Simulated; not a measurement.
# AlP (F-43m) under uniaxial strain along [001], part 2 of 3

Wanted: the shifts of the zone-centre modes of AlP (F-43m) with strain.

DFT LDA, scalar-relativistic, plane waves, PAW; PAW set soft_1.

So far. Step 3 (Tight relaxation): The forces vanish by symmetry and the pressure is -0.004 GPa, within the tolerances set. The cell now holds 20.06 Å³/atom.

The database entry behind the starting cell differs from later determinations by our own check (0.1 to 0.3 % short, probably kX units), so it need not match the best structure at ambient conditions.

## Step 4: Zone-centre response at rest

The modes at rest are the reference of the series, and the response to a field gives the dielectric tensor and the Born charges.

The input, input.yaml:

```yaml
crystal:
  lattice:
    - [0.0, 2.7169490149, 2.7169490149]
    - [2.7169490149, 0.0, 2.7169490149]
    - [2.7169490149, 2.7169490149, 0.0]
  atoms:
    - { symbol: Al, position: [0.0, 0.0, 0.0] }
    - { symbol: P, position: [0.75, 0.75, 0.75] }
kpoints:
  mp_grid: { grid: [12, 12, 12] }
hamiltonian:
  xc: lda
  pseudopotentials: { kind: paw, paw: { folder: soft_1 }, xc_functional: pbe }
scf:
  occupations: { method: fixed }
output:
  eigenvalues: true
phonons:
  method: dfpt
  dielectric: true
  rigid_motions: translations
```

The run is started by

```console
$ dft run input.yaml --threads 4 --pin off --max-ram 10240MiB --backend cpu --events-out ev --progress --plain --runs-dir out
```

Numbers of over 12 decimals in the logs are rounded to 6 here.

The log of the run:

```text
[...]
Crystal: 2 atoms, lattice volume = 40.112 Å³
Basis set: ecut = 420 eV, 749 PW (Γ), exchange–correlation on 54×54×54 points (8 copies of the dense FFT grid, shifted against one another)
Bands: 8, of which v1, the nominal top of the filled ones, is band 4 counted from 1 (3 counted from 0)
Symmetry: 24 space group operations
k-points: 280 of 1728 (irreducible under 4 space group operations, time reversal used)
[...]
SCF iter   1: F=—  HF=-1240.425855 eV  |F-HF|=—  |Δ(HF+E_count)|=         —  Δρ=4.52e-2  dr2=1.07e0  ethr=3.10e-3  ⟨swp⟩=5.4  Hψ=16645  notcnv=0  defer=525
[...]
SCF iter   8: F=-1240.041252 eV  HF=-1240.041252 eV  |F-HF|=2.05e-12  |Δ(HF+E_count)|=  2.15e-10  Δρ=9.62e-8  dr2=4.21e-12  ethr=1.25e-12  ⟨swp⟩=10.4  Hψ=18850  notcnv=0
SCF 1 converged in 8 iterations: F = -1240.041252 eV  dr2 = 4.21e-12
[...]
NSCF: frozen V_eff on 1 k-points
DFPT response loops at Γ: preconditioner auto → none (the input reference at scf.mixing.eps_inf says where Resta's filter doesn't serve); β = 0.50; Broyden in place of MSR1
── the response to a field inside a basis, on 12×12×12 k-points: an SCF that follows is theirs, and a resumed run solves both again ──
Bands: 5, of which v1, the nominal top of the filled ones, is band 4 counted from 1 (3 counted from 0)
k-points: 182 of 1728 (irreducible under 6 space group operations, time reversal used)
[...]
Eigensolver: Dense (182 Hₖ)
SCF iter   1: F=—  HF=-1240.040891 eV  |F-HF|=—  |Δ(HF+E_count)|=         —  Δρ=4.47e-5  dr2=1.19e-7  ethr=1.00e-1
[...]
SCF iter   2: F=-1240.040891 eV  HF=-1240.040891 eV  |F-HF|=4.08e-8  |Δ(HF+E_count)|=   1.20e-7  Δρ=2.26e-5  dr2=3.02e-8  ethr=1.49e-9
SCF 1 converged in 2 iterations: F = -1240.040891 eV  dr2 = 3.02e-8
[...]
SCF converged after 8 iterations
Free energy (F): -1240.041252 eV
[...]
Internal energy: -1240.041252 eV  (E = F + TS)
E sigma→0 (E₀):  -1240.041252 eV
Fermi energy:    4.991892 eV
[...]
--- Band table (eV; the first three rows and the last of 280) ---
[...]
--- Phonons (Γ-DFPT): 2 representative perturbations + reference, on 280 of 1728 k-points (Σ response iterations 6) ---
  k mesh reduced under 4 symmetry operations, with k and −k counted as one. Each operation leaves every solved perturbation unchanged. A smaller set is not considered because the run solves the response to a homogeneous field
  ASR residual: 2.632e-5 → 0.000e0 eV/Å²; symmetrization residual: 4.434e-7 eV/Å²
  ASR residual per site (eV/Å²): 2.23e-5 2.63e-5
  Γ frequencies (cm⁻¹): 0.00 0.00 0.00 440.13 440.13 440.13
  ε∞ (high-frequency dielectric tensor):
        8.331647     0.000000    -0.000000
        0.000000     8.331647     0.000000
       -0.000000     0.000000     8.331647
  ε⁰ (static dielectric tensor: ions relaxed, cell fixed):
       10.491210     0.000000    -0.000000
        0.000000    10.491210     0.000000
       -0.000000     0.000000    10.491210
  ε⁰ − ε∞ (ionic part):
        2.159563     0.000000    -0.000000
        0.000000     2.159563     0.000000
       -0.000000     0.000000     2.159563
  softest optical mode at Γ: 440.13 cm⁻¹; the repairs (sum rule, projections) moved no ω² at Γ by more than (0.51 cm⁻¹)²
  Born effective charges Z* (e; rows j = field, columns β = displacement):
    site 0:
         2.21753    0.00000   -0.00000
        -0.00000    2.21753    0.00000
        -0.00000    0.00000    2.21753
    site 1:
        -2.21753   -0.00000    0.00000
         0.00000   -2.21753   -0.00000
         0.00000   -0.00000   -2.21753
  Z* charge neutrality: 3.842e-4 e pre-enforcement
  solved inside a basis spanned on kpoints, on 12×12×12 k-points, its susceptibility summed on 16×16×16: ε∞ is read to err by 2.3e-2, Z* by 7.4e-3 e (field_mesh: kpoints solves on kpoints); Z* is corrected for what the basis lacks
  optical modes at Γ without the LO–TO term, one row a degenerate level:
      ω (cm⁻¹)  modes    IR ((D/Å)²/amu)
        440.13      3            23.6024
  optical modes at Γ + LO–TO along q̂ = [1.0000, 0.0000, 0.0000]:
      ω (cm⁻¹)  modes    IR ((D/Å)²/amu)
        440.13      2            15.7349
        493.88      1             7.8675
  optical modes at Γ + LO–TO along q̂ = [0.0000, 1.0000, 0.0000]:
      ω (cm⁻¹)  modes    IR ((D/Å)²/amu)
        440.13      2            15.7349
        493.88      1             7.8675
  optical modes at Γ + LO–TO along q̂ = [0.0000, 0.0000, 1.0000]:
      ω (cm⁻¹)  modes    IR ((D/Å)²/amu)
        440.13      2            15.7349
        493.88      1             7.8675
```

Run time: 16 s. Hardware: 4 threads of Arm Neoverse V2, shared host; peak memory 0.54 GiB.

This step gave:

```yaml
sum_rule_residual_before_enforcement: 2.63e-5 eV/Å²
miss_of_the_charge_sum_rule: 3.84e-4 e
estimated_error_of_the_dielectric_tensor: 0.02329
estimated_error_of_the_born_charges: 0.007389 e
point_group: -43m
highest_optical_mode_at_the_zone_centre_no_lo_to_term: 440.1 cm⁻¹
lowest_optical_zone_centre_mode: 440.1 cm⁻¹
mean_high_frequency_dielectric_constant: 8.332
largest_born_charge_third_of_the_trace: 2.217 e
mean_static_dielectric_constant: 10.49
top_of_the_zone_centre_spectrum_with_the_field: 493.9 cm⁻¹
```

Without the LO-TO term. Patterns of degenerate modes are one choice out of their space. Modes at Γ, with each element's share of the kinetic energy:

```
mode  frequency (cm⁻¹)  symmetry  Al %  P %
   1               0.0  acoustic    47   53
   2               0.0  acoustic    47   53
   3               0.0  acoustic    47   53
   4             440.1        T2    53   47
   5             440.1        T2    53   47
   6             440.1        T2    53   47
```

Displacements in mode 6 (440.1 cm⁻¹), the largest set to 1:
```
Al1  0.00  1.00 -0.23
P2   0.00 -0.87  0.20
```

Optical modes at the zone centre, without and with the macroscopic field of the longitudinal modes; each column is sorted by frequency, so a row need not hold one and the same mode. Modes with and without the field, by row:

```
rank among optical modes  no field (cm⁻¹)  q along (1, 0, 0) (cm⁻¹)
                       1            440.1                     440.1
                       2            440.1                     440.1
                       3            440.1                     493.9
```

Born charge (rows field, columns displacement) (e), principal values of the symmetric part by kind of site:

```
atom  atoms with these values    low  middle   high   mean
 Al1                        1   2.22    2.22   2.22   2.22
  P2                        1  -2.22   -2.22  -2.22  -2.22
```

In full for Al1:

```
2.22 0.00 0.00
0.00 2.22 0.00
0.00 0.00 2.22
```

High-frequency dielectric tensor:

```
8.33 0.00 0.00
0.00 8.33 0.00
0.00 0.00 8.33
```

Static dielectric tensor (ions relaxed, fixed cell):

```
10.49  0.00  0.00
 0.00 10.49  0.00
 0.00  0.00 10.49
```

Transverse modes. Infrared lines, with heights relative to the strongest:

```
position (cm⁻¹)  label  relative intensity
            440     T2                 100
```

Before it was imposed, the acoustic sum rule was missed by 2.6e-5 eV/Å² and the charge sum rule by 3.8e-4 e. Small misses are needed for a sound result but don't prove that mesh and cutoff are converged. The lowest optical mode is real, 440 cm⁻¹.

## Step 5: A member of the series: uniaxial strain of +4 % along [001]

The cell takes a uniaxial strain of +4 % along [001]. The strained length and the angles are held, while the rest of the cell and the atoms relax.

input.yaml, the sections that differ from step 4:

```yaml
crystal:
  lattice:
    - [0.0, 2.690168168, 2.8256269753]
    - [2.690168168, 0.0, 2.8256269753]
    - [2.690168168, 2.690168168, 0.0]
  atoms:
    - { symbol: Al, position: [0.0, 0.0, 0.0] }
    - { symbol: P, position: [0.75, 0.75, 0.75] }
  conventional_axes: [[-1, 1, 1], [1, -1, 1], [1, 1, -1]]
scf:
  occupations: { method: gaussian, width: 0.02 }
output:
  forces: true
  stress: true
  eigenvalues: true
relax:
  adjacent_minimum: "off"
  f_tol: 0.001
  max_steps: 60
  cell: { stress_tol: 0.01, fix: [c, angles] }
# kpoints, hamiltonian: as in step 4
# phonons: removed
```

The log of the run:

```text
[...]
Crystal: 2 atoms, lattice volume = 40.898 Å³
Basis set: ecut = 420 eV, 805 PW (Γ)
Bands: 8, of which v1, the nominal top of the filled ones, is band 4 counted from 1 (3 counted from 0)
Symmetry: 8 space group operations
[...]
k-points: 163 of 1728 (time reversal used)
[...]
P = ⅓ Tr σ = -1.2521 GPa (-12.521 kbar)
--- Band table (eV; the first three rows and the last of 163) ---
[...]
--- Relaxed structure (3 steps of the walk, 3 accepted, 1 SCFs on fresh bases) ---
[...]
cell:  # Å, volume = 40.6435 Å³
    - [0, 2.681781, 2.8256269753]
    - [2.681781, 0, 2.8256269753]
    - [2.681781, 2.681781, 0]
  atoms:
    - { symbol: Al, position: [0, 0, 0] }
    - { symbol: P, position: [0.75, 0.75, 0.75] }
[key lines of the parts left out:]
SCF converged after 6 iterations
Free energy (F): -1240.023306 eV
Fermi energy:    5.595126 eV
```

Elapsed: 5.8 s, on 4 threads; peak memory 0.39 GiB; 22 s of CPU time.

Relaxation path:

```
step  energy less that of the first step (eV)  largest force component (eV/Å)  pressure (GPa)  volume (Å³)
   1                                   0.0000                          0.0000           -1.76        40.90
   2                                  -0.0005                          0.0000           -1.37        40.70
   3                                  -0.0005                          0.0000           -1.25        40.64
  4*                                  -0.0005                          0.0000           -1.25        40.64
```

Relaxation steps marked * repeat the geometry before them on a plane-wave basis chosen anew for their cell, so energy and pressure can jump there.

The run keeps the 8 symmetry operations that it works with, so distortions that break them were not tested.

```
conventional cell, symmetrised  before  after  change
                         a (Å)   3.804  3.793  -0.3 %
                         b (Å)   3.804  3.793  -0.3 %
                         c (Å)   5.651  5.651  -0.0 %
              volume (Å³/atom)   20.45  20.32  -0.6 %
```

The relaxed structure:

```
Al P
1.0
     0.00000    2.68178    2.82563
     2.68178    0.00000    2.82563
     2.68178    2.68178    0.00000
Al P
1 1
Direct
  0.00000 0.00000 0.00000
  0.75000 0.75000 0.75000
```

This step gave:

* pressure: -1.252 GPa
* gap on the k-mesh: 1.268 eV
* volume per atom: 20.32 Å³

The forces vanish by symmetry.

The cell shrank by 0.6 % in volume.

## Step 6: Zone-centre modes of the member: uniaxial strain of +4 % along [001]

The zone-centre modes follow for uniaxial strain of +4 % along [001], with the response to a field.

input.yaml, the sections that differ from step 5:

```yaml
crystal:
  lattice:
    - [0.0, 2.6817807926, 2.8256269753]
    - [2.6817807926, 0.0, 2.8256269753]
    - [2.6817807926, 2.6817807926, 0.0]
  atoms:
    - { symbol: Al, position: [0.0, 0.0, 0.0] }
    - { symbol: P, position: [0.75, 0.75, 0.75] }
scf:
  occupations: { method: fixed }
output:
  eigenvalues: true
phonons:
  method: dfpt
  dielectric: true
  rigid_motions: translations
# kpoints, hamiltonian: as in step 5
# relax: removed
```

The log of the run:

```text
[...]
Crystal: 2 atoms, lattice volume = 40.644 Å³
Basis set: ecut = 420 eV, 789 PW (Γ), exchange–correlation on 54×54×54 points (8 copies of the dense FFT grid, shifted against one another)
Bands: 8, of which v1, the nominal top of the filled ones, is band 4 counted from 1 (3 counted from 0)
Symmetry: 8 space group operations
k-points: 868 of 1728 (irreducible under 1 space group operation, time reversal used)
[...]
SCF iter   1: F=—  HF=-1240.399136 eV  |F-HF|=—  |Δ(HF+E_count)|=         —  Δρ=4.45e-2  dr2=1.06e0  ethr=3.10e-3  ⟨swp⟩=5.4  Hψ=51467  notcnv=0  defer=1710
[...]
SCF iter   8: F=-1240.023306 eV  HF=-1240.023306 eV  |F-HF|=3.87e-12  |Δ(HF+E_count)|=  1.97e-10  Δρ=1.11e-7  dr2=6.01e-12  ethr=1.25e-12  ⟨swp⟩=10.5  Hψ=58485  notcnv=0
SCF 1 converged in 8 iterations: F = -1240.023306 eV  dr2 = 6.01e-12
[...]
Bands: 5, of which v1, the nominal top of the filled ones, is band 4 counted from 1 (3 counted from 0)
k-points: 468 of 1728 (irreducible under 2 space group operations, time reversal used)
[...]
Eigensolver: Dense (468 Hₖ)
SCF iter   1: F=—  HF=-1240.022986 eV  |F-HF|=—  |Δ(HF+E_count)|=         —  Δρ=4.04e-5  dr2=9.65e-8  ethr=1.00e-1
[...]
SCF iter   2: F=-1240.022986 eV  HF=-1240.022986 eV  |F-HF|=3.85e-8  |Δ(HF+E_count)|=   1.13e-7  Δρ=2.04e-5  dr2=2.44e-8  ethr=1.21e-9
SCF 1 converged in 2 iterations: F = -1240.022986 eV  dr2 = 2.44e-8
[...]
SCF converged after 8 iterations
Free energy (F): -1240.023306 eV
[...]
Internal energy: -1240.023306 eV  (E = F + TS)
E sigma→0 (E₀):  -1240.023306 eV
Fermi energy:    4.961158 eV
[...]
--- Band table (eV; the first three rows and the last of 868) ---
[...]
k mesh reduced under 1 symmetry operation, with k and −k counted as one. Each operation leaves every solved perturbation unchanged. A smaller set is not considered because the run solves the response to a homogeneous field
  ASR residual: 6.206e-5 → 0.000e0 eV/Å²; symmetrization residual: 1.056e-6 eV/Å²
  ASR residual per site (eV/Å²): 1.85e-5 6.21e-5
  Γ frequencies (cm⁻¹): 0.00 0.00 0.00 428.98 428.98 436.21
  ε∞ (high-frequency dielectric tensor):
        8.304623     0.000000     0.000000
        0.000000     8.304623     0.000000
        0.000000     0.000000     8.605332
  ε⁰ (static dielectric tensor: ions relaxed, cell fixed):
       10.448355    -0.000000     0.000000
       -0.000000    10.448355     0.000000
        0.000000     0.000000    11.082212
  ε⁰ − ε∞ (ionic part):
        2.143732    -0.000000    -0.000000
       -0.000000     2.143732     0.000000
       -0.000000     0.000000     2.476880
[...]
Born effective charges Z* (e; rows j = field, columns β = displacement):
    site 0:
         2.16767   -0.00000   -0.00000
         0.00000    2.16767    0.00000
        -0.00000    0.00000    2.36927
    site 1:
        -2.16767    0.00000    0.00000
         0.00000   -2.16767   -0.00000
         0.00000   -0.00000   -2.36927
  Z* charge neutrality: 7.790e-4 e pre-enforcement
[...]
optical modes at Γ without the LO–TO term, one row a degenerate level:
      ω (cm⁻¹)  modes    IR ((D/Å)²/amu)
        428.98      2            15.0352
        436.21      1             8.9810
  optical modes at Γ + LO–TO along q̂ = [1.0000, 0.0000, 0.0000]:
      ω (cm⁻¹)  modes    IR ((D/Å)²/amu)
        428.98      1             7.5176
        436.21      1             8.9810
        481.17      1             7.5176
  optical modes at Γ + LO–TO along q̂ = [0.0000, 1.0000, 0.0000]:
      ω (cm⁻¹)  modes    IR ((D/Å)²/amu)
        428.98      1             7.5176
        436.21      1             8.9810
        481.17      1             7.5176
  optical modes at Γ + LO–TO along q̂ = [0.0000, 0.0000, 1.0000]:
      ω (cm⁻¹)  modes    IR ((D/Å)²/amu)
        428.98      2            15.0352
        495.02      1             8.9810
```

Wall time 44 s (4 threads); peak memory 1.1 GiB; 2.8 min of CPU time.

Numbers from this step:

* sum-rule residual before enforcement: 6.21e-5 eV/Å²
* miss of the charge sum rule: 7.79e-4 e
* estimated error of the dielectric tensor: 0.02429
* estimated error of the Born charges: 0.008463 e
* point group: -42m
* highest optical mode at the zone centre (no LO-TO term): 436.2 cm⁻¹
* lowest optical zone-centre mode: 429.0 cm⁻¹
* mean high-frequency dielectric constant: 8.405
* largest Born charge (third of the trace): 2.235 e
* mean static dielectric constant: 10.66
* top of the zone-centre spectrum with the field: 495.0 cm⁻¹

Without the LO-TO term. Patterns of degenerate modes are one choice out of their space. Modes at Γ, with each element's share of the kinetic energy:

```
mode  frequency (cm⁻¹)  symmetry  Al %  P %
   1               0.0  acoustic    47   53
   2               0.0  acoustic    47   53
   3               0.0  acoustic    47   53
   4             429.0         E    53   47
   5             429.0         E    53   47
   6             436.2        B2    53   47
```

Transverse modes. Infrared lines, with heights relative to the strongest:

```
position (cm⁻¹)  label  relative intensity
            429      E                 100
            436     B2                  60
```

Without the LO-TO term the lowest optical mode is real, 429 cm⁻¹, and the highest lies at 436.2 cm⁻¹.

## Step 7: A member of the series: uniaxial strain of -4 % along [001]

The cell takes a uniaxial strain of -4 % along [001]. The strained length and the angles are held, while the rest of the cell and the atoms relax.

input.yaml, the sections that differ from step 6:

```yaml
crystal:
  lattice:
    - [0.0, 2.7457386405, 2.6082710544]
    - [2.7457386405, 0.0, 2.6082710544]
    - [2.7457386405, 2.7457386405, 0.0]
  atoms:
    - { symbol: Al, position: [0.0, 0.0, 0.0] }
    - { symbol: P, position: [0.75, 0.75, 0.75] }
  conventional_axes: [[-1, 1, 1], [1, -1, 1], [1, 1, -1]]
scf:
  occupations: { method: gaussian, width: 0.02 }
output:
  forces: true
  stress: true
  eigenvalues: true
relax:
  adjacent_minimum: "off"
  f_tol: 0.001
  max_steps: 60
  cell: { stress_tol: 0.01, fix: [c, angles] }
# kpoints, hamiltonian: as in step 6
# phonons: removed
```

The log of the run:

```text
[...]
Crystal: 2 atoms, lattice volume = 39.328 Å³
Basis set: ecut = 420 eV, 773 PW (Γ)
Bands: 8, of which v1, the nominal top of the filled ones, is band 4 counted from 1 (3 counted from 0)
Symmetry: 8 space group operations
[...]
k-points: 163 of 1728 (time reversal used)
[...]
P = ⅓ Tr σ = 1.0183 GPa (10.183 kbar)
--- Band table (eV; the first three rows and the last of 163) ---
[...]
--- Relaxed structure (3 steps of the walk, 3 accepted, 1 SCFs on fresh bases) ---
[...]
cell:  # Å, volume = 39.6166 Å³
    - [0, 2.755796, 2.6082710544]
    - [2.755796, 0, 2.6082710544]
    - [2.755796, 2.755796, 0]
  atoms:
    - { symbol: Al, position: [0, 0, 0] }
    - { symbol: P, position: [0.750000, 0.750000, 0.750000] }
[key lines of the parts left out:]
SCF converged after 5 iterations
Free energy (F): -1240.025095 eV
Fermi energy:    5.805946 eV
```

Elapsed: 5.4 s, on 4 threads; peak memory 0.39 GiB; 20 s of CPU time.

Relaxation path:

```
step  energy less that of the first step (eV)  largest force component (eV/Å)  pressure (GPa)  volume (Å³)
   1                                   0.0000                          0.0000            1.73        39.33
   2                                  -0.0006                          0.0000            1.22        39.53
   3                                  -0.0007                          0.0000            1.02        39.62
  4*                                  -0.0007                          0.0000            1.02        39.62
```

Relaxation steps marked * repeat the geometry before them on a plane-wave basis chosen anew for their cell, so energy and pressure can jump there.

The run keeps the 8 symmetry operations that it works with, so distortions that break them were not tested.

```
conventional cell, symmetrised  before  after  change
                         a (Å)   3.883  3.897  +0.4 %
                         b (Å)   3.883  3.897  +0.4 %
                         c (Å)   5.217  5.217  -0.0 %
              volume (Å³/atom)   19.66  19.81  +0.7 %
```

Final coordinates:

```xyz
2
Lattice="0.0000 2.7558 2.6083 2.7558 0.0000 2.6083 2.7558 2.7558 0.0000" Properties=species:S:1:pos:R:3 pbc="T T T"
Al    0.0000    0.0000    0.0000
P     4.1337    4.1337    3.9124
```

Numbers from this step:

```yaml
pressure: 1.018 GPa
gap_on_the_k_mesh: 1.052 eV
volume_per_atom: 19.81 Å³
```

The forces vanish by symmetry.

The cell grew by 0.7 % in volume.

(Part 2 of 3 ends here.)

[Logs are printed without paths, hosts, clocks, repeated set-up lines and the standing remarks that a program may print on its own settings, such as how far it seeks lower states.]

[Hosts, paths, dates, database ids (printed as entryN), source tags and the programs' standing remarks are cut or masked in the printed files.]
